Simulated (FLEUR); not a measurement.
# EuSe: which magnetic order is lowest

Wanted: the moments of EuSe and the energy of each order that was tried.

Main program and level: FLEUR MaX-R8.1; PBE with U = 6.7 eV, J = 0.7 eV on Eu f; all-electron FLAPW, Dirac cores, scalar-relativistic bands.

### 1. The structure

It takes space group Fm-3m (No. 225, cubic). The conventional cell has a = 6.191 Å, b = 6.191 Å, c = 6.191 Å, α = 90.00°, β = 90.00°, γ = 90.00°. Nearest to Eu lie 6 Se at 3.10 Å. Nearest to Se lie 6 Eu at 3.10 Å. Farther neighbours and most contacts between anions are not listed.

Structure file:

```xyz
2
Lattice="0.0000 3.0955 3.0955 3.0955 0.0000 3.0955 3.0955 3.0955 0.0000" Properties=species:S:1:pos:R:3 pbc="T T T"
Eu    0.0000    0.0000    0.0000
Se    3.0955    3.0955    3.0955
```

### 2. Run 1 (ferro +)

The parallel start comes first: it shows whether parallel moments hold. The U counters the self-interaction that shrinks the moments of a localised shell.

The file n_mmp_mat seeds the f occupations with whole cubic orbitals by Hund's first rule, so that the U acts from the first pass. inpgen writes inp.xml from crystal.txt; cutoffs, mixing, functional, smearing and local orbitals are then set in the file. The k list default-1 (kpts.xml, not shown) is a Γ-centred 6×6×6 mesh; where the ranks do not divide the number of points, some are split in two of half the weight.

The input, inp.xml:

```
<?xml version="1.0" encoding="UTF-8" standalone="no"?>
<fleurInput fleurInputVersion="0.39">
   <comment>
      EuSe
   </comment>
   <calculationSetup>
      <cutoffs Kmax="3.6" Gmax="10.8" GmaxXC="10.8" numbands="0"/>
      <scfLoop itmax="130" minDistance="0.0001" maxIterBroyd="15" imix="Anderson" alpha="0.05" precondParam="0.0" spinf="2.0" sdNocoIR="T"/>
      <coreElectrons ctail="T" frcor="F" kcrel="0" coretail_lmax="0"/>
      <xcFunctional name="pbe" relativisticCorrections="F"/>
      <magnetism jspins="2"/>
      <soc l_soc="F" theta="0.0" phi="0.0" spav="F"/>
      <expertModes spex="0" secvar="F"/>
      <geometryOptimization l_f="F" forcealpha="1.0" forcemix="BFGS" epsdisp="0.00001" epsforce="0.00001"/>
      <ldaU l_linMix="F" mixParam="0.05" spinf="1.0"/>
   </calculationSetup>
   <cell>
      <bzIntegration valenceElectrons="33.0" mode="hist" fermiSmearingEnergy="0.00293995">
         <kPointListSelection listName="default-1"/>
         <xi:include xmlns:xi="http://www.w3.org/2001/XInclude" href="kpts.xml"> </xi:include>
      </bzIntegration>
      <xi:include xmlns:xi="http://www.w3.org/2001/XInclude" href="sym.xml"> </xi:include>
      <bulkLattice scale="1.0">
         <bravaisMatrix>
            <row-1>    0.0000000000000000     5.8496472186992996     5.8496472186992996</row-1>
            <row-2>    5.8496472186992996     0.0000000000000000     5.8496472186992996</row-2>
            <row-3>    5.8496472186992996     5.8496472186992996     0.0000000000000000</row-3>
         </bravaisMatrix>
      </bulkLattice>
   </cell>
   <atomSpecies>
      <species name="Europium (7.000" element="Eu" atomicNumber="63">
         <mtSphere radius="2.8" gridPoints="925" logIncrement="0.014"/>
         <atomicCutoffs lmax="10" lnonsphr="8"/>
         <electronConfig flipSpins="F">
            <coreConfig>(1s1/2) (2s1/2) (2p1/2) (2p3/2) (3s1/2) (3p1/2) (3p3/2) (4s1/2) (3d3/2) (3d5/2) (4p1/2) (4p3/2) (4d3/2) (4d5/2)</coreConfig>
            <valenceConfig>(5s1/2) (5p1/2) (5p3/2) (6s1/2) (4f5/2) (4f7/2)</valenceConfig>
            <stateOccupation state="(4f5/2)" spinUp="3.0" spinDown="0.0"/>
            <stateOccupation state="(4f7/2)" spinUp="4.0" spinDown="0.0"/>
         </electronConfig>
         <energyParameters s="6" p="6" d="5" f="4"/>
         <ldaU l="3" U="6.7" J="0.7" l_amf="F"/>
         <lo type="SCLO" l="0" n="5" eDeriv="0"/>
         <lo type="SCLO" l="1" n="5" eDeriv="0"/>
      </species>
      <species name="Selenium (Se)" element="Se" atomicNumber="34">
         <mtSphere radius="2.8" gridPoints="925" logIncrement="0.014"/>
         <atomicCutoffs lmax="10" lnonsphr="8"/>
         <electronConfig flipSpins="F">
            <coreConfig>(1s1/2) (2s1/2) (2p1/2) (2p3/2) (3s1/2) (3p1/2) (3p3/2)</coreConfig>
            <valenceConfig>(4s1/2) (3d3/2) (3d5/2) (4p1/2) (4p3/2)</valenceConfig>
            <stateOccupation state="(4p1/2)" spinUp="0.666667" spinDown="0.666667"/>
            <stateOccupation state="(4p3/2)" spinUp="1.333333" spinDown="1.333333"/>
         </electronConfig>
         <energyParameters s="4" p="4" d="3" f="4"/>
      </species>
   </atomSpecies>
   <atomGroups>
      <atomGroup species="Europium (7.000">
         <relPos label="                   1">.0000000000 .0000000000 .0000000000</relPos>
         <force calculate="T" relaxXYZ="TTT"/>
      </atomGroup>
      <atomGroup species="Selenium (Se)">
         <relPos label="                   2">1.000/2.000 1.000/2.000 1.000/2.000</relPos>
         <force calculate="T" relaxXYZ="TTT"/>
      </atomGroup>
   </atomGroups>
   <output dos="F" band="F" slice="F">
      <bandDOS minEnergy="-.5*Htr" maxEnergy="0.5*Htr" sigma="0.015" storeEVData="T"/>
      <plotting iplot="0" polar="F">
         <plot TwoD="T" vec1="  1.0  0.0  0.0" vec2="  0.0  1.0  0.0" vec3="  0.0  0.0  1.0" zero="  0.0  0.0  0.0" file="plot"/>
      </plotting>
      <moessbauerParams electricFieldGradient="F" isomerShift="F" coreHyperfine="F" valenceHyperfine="F"/>
   </output>
</fleurInput>
```

The input, crystal.txt:

```
EuSe
&input film=F cartesian=F /
0.00000000000  3.09550000000  3.09550000000
3.09550000000  0.00000000000  3.09550000000
3.09550000000  3.09550000000  0.00000000000
1.8897261246
1.0 1.0 1.0

2
63 0.00000000000  0.00000000000  0.00000000000 : 7.000
34 0.50000000000  0.50000000000  0.50000000000

&kpt div1=6 div2=6 div3=6 gamma=T /
```

Launch:

```bash
$ OMP_NUM_THREADS=1 inpgen -f crystal.txt > inpgen.log  # inp.xml is then edited as shown
$ OMP_NUM_THREADS=1 mpirun -n 4 fleur_MPI > fleur.log
```

What it wrote:

```text
Welcome to FLEUR        (www.flapw.de)
      MaX-Release 8.1          (www.max-centre.eu)

 ========== k-point set info ==========
 Selected k-point list: default-1
 k-point list type: mesh
 6 x 6 x 6
 Number of k points: 16

 ------------Calculation Setup---------------------------
 Number of MPI-tasks      :            4
 Number of PE/node        :            4
 Number of OMP-threads    :            1
 k-points in parallel     :            4
 pe's per k-point         :            1
 No of k-point loops      :            4
 Eigenvalue solver        :       lapack
 Number of basis functions:          344
 Approximate size of matrices (H+S) per k-point:         0.002 GB
 --------------------------------------------------------
 Iteration:     1   Distance:       5.02314462 me/bohr^3
 Iteration:     2   Distance:       4.60719610 me/bohr^3
 Iteration:     3   Distance:       2.27424372 me/bohr^3
 Iteration:     4   Distance:       1.06491325 me/bohr^3
 Iteration:     5   Distance:       0.95018677 me/bohr^3
 Iteration:     6   Distance:       0.40409817 me/bohr^3
 Iteration:     7   Distance:       0.23709712 me/bohr^3
 Iteration:     8   Distance:       0.05377818 me/bohr^3
 Iteration:     9   Distance:       0.01748105 me/bohr^3
 Iteration:    10   Distance:       0.01701425 me/bohr^3
 Iteration:    11   Distance:       0.00331093 me/bohr^3
 Iteration:    12   Distance:       0.00155668 me/bohr^3
 Iteration:    13   Distance:       0.00066590 me/bohr^3
 Iteration:    14   Distance:       0.00012657 me/bohr^3
 Iteration:    15   Distance:       0.00010042 me/bohr^3
 Iteration:    16   Distance:       0.00009147 me/bohr^3

 ********************************************************************
 Run finished successfully
 Stop message:
   all done
 ********************************************************************

--- out.xml (last complete iteration) ---
<iteration numberForCurrentRun="   16" overallNumber="   16">
         [... left out ...]
         <bandgap value="1.5854071780" units="eV"/>
         <sumValenceSingleParticleEnergies value="-18.0934724715" units="Htr"/>
         <FermiEnergy value="0.2178882073" units="Htr"/>
         <valenceDensity>
            <mtCharges spin="1">
               <mtCharge atomType="1" total="11.0529701" s="1.0393546" p="2.9335557" d="0.1672281" f="6.9106036"/>
               <mtCharge atomType="2" total="7.7847297" s="0.8920028" p="1.8798019" d="5.0049732" f="0.0054023"/>
            </mtCharges>
            <mtCharges spin="2">
               <mtCharge atomType="1" total="4.0908179" s="1.0320873" p="2.9062511" d="0.1337265" f="0.0164488"/>
               <mtCharge atomType="2" total="7.8453102" s="0.8955839" p="1.9418120" d="5.0033956" f="0.0031446"/>
            </mtCharges>
            <spinDependentCharge spin="1" total="20.0000000" interstitial="1.1623001" mtSpheres="18.8376999"/>
            <spinDependentCharge spin="2" total="13.0000000" interstitial="1.0638719" mtSpheres="11.9361281"/>
            <totalCharge value="33.0000000000"/>
         </valenceDensity>
         [... left out ...]
         <allElectronCharges>
            <spinDependentCharge spin="1" total="52.0000000" interstitial="1.1623112" mtSpheres="50.8376888"/>
            <spinDependentCharge spin="2" total="45.0000000" interstitial="1.0638850" mtSpheres="43.9361150"/>
            <totalCharge value="96.9999999849"/>
         </allElectronCharges>
         <magneticMomentsInMTSpheres units="muBohr">
            <globalMagMoment atomType="1" vec="0.00000   0.00000   6.96215"/>
            <localMagMoment atomType="1" vec="0.00000   0.00000   6.96215"/>
            <globalMagMoment atomType="2" vec="0.00000   0.00000  -0.06058"/>
            <localMagMoment atomType="2" vec="0.00000   0.00000  -0.06058"/>
         </magneticMomentsInMTSpheres>
         <moessbauerParams unitsHFF="kG" unitsIS="e/bohr^3" unitsEFG="Htr/bohr^2">
         </moessbauerParams>
         <totalEnergy value="   -13282.8535811054" units="Htr">
            <sumOfEigenvalues value="    -8080.3000739520">
               <coreElectrons value="-8062.2066014805"/>
               <valenceElectrons value="-18.0934724715"/>
            </sumOfEigenvalues>
            <densityCoulombPotentialIntegral value="-21936.1203607349"/>
            <densityEffectivePotentialIntegral value="-22369.3853637302"/>
            <chargeDenXCDenIntegral value="-331.8765632780"/>
            <FockExchangeEnergyValence value="0.0000000000"/>
            <FockExchangeEnergyCore value="0.0000000000"/>
            <atomTypeDependentContributions atomType="1">
               <electronNucleiInteractionDifferentMTs value="13304.4475208196"/>
               <MadelungTerm value="-26.8045130354"/>
            </atomTypeDependentContributions>
            <atomTypeDependentContributions atomType="2">
               <electronNucleiInteractionDifferentMTs value="2934.3479223652"/>
               <MadelungTerm value="-7.1543283034"/>
            </atomTypeDependentContributions>
            <dftUCorrection value="-0.7521572854"/>
            <tkbTimesEntropy value="0.0000000000"/>
            <freeEnergy value="-13282.8535811054"/>
            <extrapolationTo0K value="-13282.8535811054"/>
         </totalEnergy>
         <ldaUDensityMatrix>
            <densityMatrixFor spin="1" atomType="1" uIndex="1" l="3" U="6.70000000" J="0.70000000">
               (+0.98785,+0.00000) (+0.00000,+0.00000) (+0.00000,+0.00000) (+0.00000,+0.00000) (+0.00081,+0.00000) (+0.00000,+0.00000) (+0.00000,+0.00000)
               (+0.00000,+0.00000) (+0.98578,+0.00000) (+0.00000,+0.00000) (+0.00000,+0.00000) (+0.00000,+0.00000) (+0.00102,+0.00000) (+0.00000,+0.00000)
               (+0.00000,+0.00000) (+0.00000,+0.00000) (+0.98743,+0.00000) (+0.00000,+0.00000) (+0.00000,+0.00000) (+0.00000,+0.00000) (+0.00081,+0.00000)
               (+0.00000,+0.00000) (+0.00000,+0.00000) (+0.00000,+0.00000) (+0.98848,+0.00000) (+0.00000,+0.00000) (+0.00000,+0.00000) (+0.00000,+0.00000)
               (+0.00081,+0.00000) (+0.00000,+0.00000) (+0.00000,+0.00000) (+0.00000,+0.00000) (+0.98743,+0.00000) (+0.00000,+0.00000) (+0.00000,+0.00000)
               (+0.00000,+0.00000) (+0.00102,+0.00000) (+0.00000,+0.00000) (+0.00000,+0.00000) (+0.00000,+0.00000) (+0.98578,+0.00000) (+0.00000,+0.00000)
               (+0.00000,+0.00000) (+0.00000,+0.00000) (+0.00081,+0.00000) (+0.00000,+0.00000) (+0.00000,+0.00000) (+0.00000,+0.00000) (+0.98785,+0.00000)
            </densityMatrixFor>
            <densityMatrixFor spin="2" atomType="1" uIndex="1" l="3" U="6.70000000" J="0.70000000">
               (+0.00312,+0.00000) (+0.00000,+0.00000) (+0.00000,+0.00000) (+0.00000,+0.00000) (+0.00151,+0.00000) (+0.00000,+0.00000) (+0.00000,+0.00000)
               (+0.00000,+0.00000) (+0.00061,+0.00000) (+0.00000,+0.00000) (+0.00000,+0.00000) (+0.00000,+0.00000) (+0.00057,+0.00000) (+0.00000,+0.00000)
               (+0.00000,+0.00000) (+0.00000,+0.00000) (+0.00235,+0.00000) (+0.00000,+0.00000) (+0.00000,+0.00000) (+0.00000,+0.00000) (+0.00151,+0.00000)
               (+0.00000,+0.00000) (+0.00000,+0.00000) (+0.00000,+0.00000) (+0.00429,+0.00000) (+0.00000,+0.00000) (+0.00000,+0.00000) (+0.00000,+0.00000)
               (+0.00151,+0.00000) (+0.00000,+0.00000) (+0.00000,+0.00000) (+0.00000,+0.00000) (+0.00235,+0.00000) (+0.00000,+0.00000) (+0.00000,+0.00000)
               (+0.00000,+0.00000) (+0.00057,+0.00000) (+0.00000,+0.00000) (+0.00000,+0.00000) (+0.00000,+0.00000) (+0.00061,+0.00000) (+0.00000,+0.00000)
               (+0.00000,+0.00000) (+0.00000,+0.00000) (+0.00151,+0.00000) (+0.00000,+0.00000) (+0.00000,+0.00000) (+0.00000,+0.00000) (+0.00312,+0.00000)
            </densityMatrixFor>
         </ldaUDensityMatrix>
         <ldaUDensityMatrixConvergence>
            <distance spin="1" distance="0.000001"/>
            <distance spin="2" distance="0.000000"/>
         </ldaUDensityMatrixConvergence>
         <densityConvergence units="me/bohr^3">
            <chargeDensity spin="1" distance="0.0000472738"/>
            <chargeDensity spin="2" distance="0.0000453741"/>
            <overallChargeDensity distance="0.0000914741"/>
            <spinDensity distance="0.0000148239"/>
         </densityConvergence>
      </iteration>
```

It took 13 s on 4 MPI ranks of Intel Xeon Platinum 8488C (Sapphire Rapids), shared host; peak memory 0.22 GiB; 52 s of CPU time.

Numbers from this step:

- free energy: -361444.8592 eV
- program's band gap on this mesh (in a metal only a level spacing): 1.585 eV
- magnetization: 7 μB
- final state: ferromagnetic, with opposed induced moments
- largest moment: 6.962 μB

After 16 cycles the largest moment stands at 6.96 μB.

(Continued in part 2 of 3.)

[Logs and program files are shortened in this print: banners, set-up blocks, solver, clock and traceback lines can be left out without a mark of their own.]

[Logs are printed without paths, hosts, clocks, repeated set-up lines and the standing remarks that a program may print on its own settings, such as how far it seeks lower states.]

[Hosts, paths, dates, database ids (printed as entryN), source tags and the programs' standing remarks are cut or masked in the printed files.]

[Where a cell is said to come from a database of computed structures, the database is the Materials Project.]
